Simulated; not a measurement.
# SF6 (Im-3m): phonon inputs changed, part 3 of 3

Aim: a phonon run on SF6 (Im-3m) at the usual settings, then tests of other inputs against it.

DFT PBEsol, scalar-relativistic, plane waves, PAW.

So far, highest frequency on the path or at a solved wavevector (cm⁻¹): step 4 (test: Fermi-Dirac smearing 0.025 eV) 940.

## 5. Test: a typed displacement of 0.002 Å

The change under test: a typed displacement of 0.002 Å. A short step drowns in force noise and a long one picks up anharmonic terms. Against the base run the input also has finite displacements, to which this key belongs, in place of linear response, in the unit cell, no field response and no Raman tensors.

The input, input.yaml:

```yaml
crystal:
  lattice:
    - [-3.1604623201, 3.1604623201, 3.1604623201]
    - [3.1604623201, -3.1604623201, 3.1604623201]
    - [3.1604623201, 3.1604623201, -3.1604623201]
  atoms:
    - { symbol: S, position: [0.0, 0.0, 0.0] }
    - { symbol: F, position: [0.7497239877, 0.7497239877, 0.0] }
    - { symbol: F, position: [0.2502760123, 0.2502760123, 0.0] }
    - { symbol: F, position: [0.0, 0.2502760123, 0.2502760123] }
    - { symbol: F, position: [0.0, 0.7497239877, 0.7497239877] }
    - { symbol: F, position: [0.7497239877, 0.0, 0.7497239877] }
    - { symbol: F, position: [0.2502760123, 0.0, 0.2502760123] }
kpoints:
  mp_grid: { grid: [4, 4, 4] }
hamiltonian:
  xc: pbesol
scf:
  occupations: { method: fixed }
output:
  eigenvalues: true
phonons:
  method: fd
  supercell: [1, 1, 1]
  amplitude: 0.002
```

On the command line:

```sh
$ dft run input.yaml --threads 4 --pin off --max-ram 7168MiB --backend cpu --events-out ev --progress --plain --runs-dir out
```

Numbers of over 12 decimals in the logs are rounded to 6 here.

The program printed:

```text
[...]
Crystal: 7 atoms, lattice volume = 126.273 Å³
Basis set: ecut = 420 eV, 2491 PW (Γ), exchange–correlation on 80×80×80 points (8 copies of the dense FFT grid, shifted against one another)
Bands: 31, of which v1, the nominal top of the filled ones, is band 24 counted from 1 (23 counted from 0)
Symmetry: 48 space group operations
k-points: 8 of 64
[...]
SCF iter   1: F=—  HF=-5683.877132 eV  |F-HF|=—  |Δ(HF+E_count)|=         —  Δρ=1.10e-2  dr2=6.56e-2  ethr=1.77e-3  ⟨swp⟩=4.4  Hψ=1099  notcnv=0  defer=35
[...]
SCF iter   8: F=-5683.864916 eV  HF=-5683.864916 eV  |F-HF|=5.28e-11  |Δ(HF+E_count)|=   1.55e-9  Δρ=1.03e-7  dr2=1.21e-11  ethr=1.00e-12  ⟨swp⟩=9.4  Hψ=1488  notcnv=0
SCF 1 converged in 8 iterations: F = -5683.864916 eV  dr2 = 1.21e-11
[...]
Symmetry: 8 space group operations
k-points: 13 of 64 (time reversal used)
[...]
SCF iter   9: F=-5683.864795 eV  HF=-5683.864795 eV  |F-HF|=9.09e-13  |Δ(HF+E_count)|=  3.64e-12  Δρ=2.46e-8  dr2=4.64e-13  ethr=1.00e-12  ⟨swp⟩=5.0  Hψ=1583  notcnv=0
SCF 2 converged in 9 iterations: F = -5683.864795 eV  dr2 = 4.64e-13
[...]
Symmetry: 2 space group operations
k-points: 24 of 64 (time reversal used)
[...]
SCF iter   9: F=-5683.864886 eV  HF=-5683.864886 eV  |F-HF|=0.00e0  |Δ(HF+E_count)|=    0.00e0  Δρ=2.37e-8  dr2=4.76e-13  ethr=1.00e-12  ⟨swp⟩=5.0  Hψ=2892  notcnv=0
SCF 3 converged in 9 iterations: F = -5683.864886 eV  dr2 = 4.76e-13
[...]
SCF iter   5: F=-5683.864885 eV  HF=-5683.864885 eV  |F-HF|=3.64e-12  |Δ(HF+E_count)|=  1.82e-12  Δρ=3.71e-8  dr2=1.07e-12  ethr=1.00e-12  ⟨swp⟩=5.0  Hψ=2928  notcnv=0
SCF 4 converged in 5 iterations: F = -5683.864885 eV  dr2 = 1.07e-12
SCF converged after 8 iterations
Free energy (F): -5683.864916 eV
[...]
Internal energy: -5683.864916 eV  (E = F + TS)
E sigma→0 (E₀):  -5683.864916 eV
Fermi energy:    -3.906925 eV
[...]
--- Forces (eV/Å), atoms counted from 1 ---
  atom   1  S      0.00000000    -0.00000000     0.00000000
  atom   2  F     -0.00000000     0.00000000    -0.00035041
  atom   3  F     -0.00000000     0.00000000     0.00035041
  atom   4  F      0.00035041    -0.00000000     0.00000000
  atom   5  F     -0.00035041     0.00000000    -0.00000000
  atom   6  F     -0.00000000    -0.00035041     0.00000000
  atom   7  F      0.00000000     0.00035041     0.00000000
  max |Σ_I F_I| component: 1.03e-18 eV/Å
--- Band table (eV; the first three rows and the last of 8) ---
  k-point 0: bands = [... 20 lower, -5.0924, -3.9069, -3.9069, -3.9069, 2.5328, 6.1452, 8.0403, 8.0403, ... 3 higher]
  k-point 1: bands = [... 20 lower, -5.0470, -3.9342, -3.9238, -3.9231, 2.8380, 6.3828, 7.7392, 7.9006, ... 3 higher]
  k-point 2: bands = [... 20 lower, -4.9843, -3.9638, -3.9428, -3.9393, 3.1631, 6.7774, 7.4514, 7.7072, ... 3 higher]
  k-point 7: bands = [... 20 lower, -4.9665, -3.9305, -3.9305, -3.9305, 3.0094, 7.9911, 7.9911, 7.9911, ... 3 higher]
--- Phonons: 3 displaced members + reference (amplitude 0.002 Å, Σ member SCF iterations 23) ---
  symmetry images taken by strict's conditions (phonons.symmetry_images: auto; settled by no image being taken that strict refuses)
  ASR residual: 4.397e-4 → 0.000e0 eV/Å²; symmetrization residual: 2.390e-4 eV/Å²
  largest component of a force at the reference: 3.5e-4 eV/Å
  ASR residual per site (eV/Å²): 4.40e-4 3.30e-4 3.30e-4 3.30e-4 3.30e-4 3.30e-4 3.30e-4
[...]
density of states and harmonic sums: on the 1×1×1 q-mesh (no non-analytic term)
[...]
```

Elapsed: 3.5 s, on 4 threads of Intel Xeon Platinum 8488C (Sapphire Rapids), shared host; peak memory 0.48 GiB.

This step gave:

* sum-rule residual before enforcement: 4.40e-4 eV/Å²
* lowest optical zone-centre mode: -11.33 cm⁻¹

Without the LO-TO term. Patterns of degenerate modes are one choice out of their space. The modes at Γ (shares of kinetic energy by element, %) (negative means imaginary):

```tsv
mode	frequency (cm⁻¹)	symmetry	S %	F %
1	-11.3	T1g	0	100
2	-11.3	T1g	0	100
3	-11.3	T1g	0	100
4	0.0	acoustic	22	78
5	0.0	acoustic	22	78
6	0.0	acoustic	22	78
7	322.1	T2u	0	100
8	322.1	T2u	0	100
9	322.1	T2u	0	100
10	488.7	T2g	0	100
11	488.7	T2g	0	100
12	488.7	T2g	0	100
13	570.8	T1u	16	84
14	570.8	T1u	16	84
15	570.8	T1u	16	84
16	600.1	Eg	0	100
17	600.1	Eg	0	100
18	725.9	A1g	0	100
19	863.4	T1u	62	38
20	863.4	T1u	62	38
21	863.4	T1u	62	38
```

With finite displacements and a typed displacement of 0.002 Å in place of linear response, the modes at Γ move by less than 0.1 cm⁻¹.

## 6. Outcome

- highest optical mode at the zone centre (no LO-TO term), base: 863 cm⁻¹
- lowest optical zone-centre mode, base: -11.3 cm⁻¹
- highest optical mode at the zone centre (no LO-TO term), Fermi-Dirac smearing 0.025 eV: 863 cm⁻¹
- lowest optical zone-centre mode, Fermi-Dirac smearing 0.025 eV: -11.3 cm⁻¹
- highest optical mode at the zone centre (no LO-TO term), a typed displacement of 0.002 Å: 863 cm⁻¹
- lowest optical zone-centre mode, a typed displacement of 0.002 Å: -11.3 cm⁻¹

What this shows: Of the tests that ran, the largest move (228.6 cm⁻¹) comes with a smaller cell. With a smaller cell the modes at Γ move by up to 228.6 cm⁻¹, and the result is not to be trusted. With Fermi-Dirac smearing 0.025 eV the modes at Γ move by less than 0.1 cm⁻¹. The gap is many times the width, so the smearing changes the occupations by next to nothing. With finite displacements and a typed displacement of 0.002 Å in place of linear response, the modes at Γ move by less than 0.1 cm⁻¹. The base run itself has imaginary modes: it ran to its end, but the structure is not a minimum. Molecules or layers are held here by dispersion, which a functional without a dispersion term lacks, so the volume and the soft modes are poorly fixed (LDA binds such crystals far too tightly, GGAs too loosely). These are harmonic frequencies at zero temperature: anharmonic shifts, linewidths and thermal expansion are left out.

[Logs are printed without paths, hosts, clocks, repeated set-up lines and the standing remarks that a program may print on its own settings, such as how far it seeks lower states.]

[Hosts, paths, dates, database ids (printed as entryN), source tags and the programs' standing remarks are cut or masked in the printed files.]
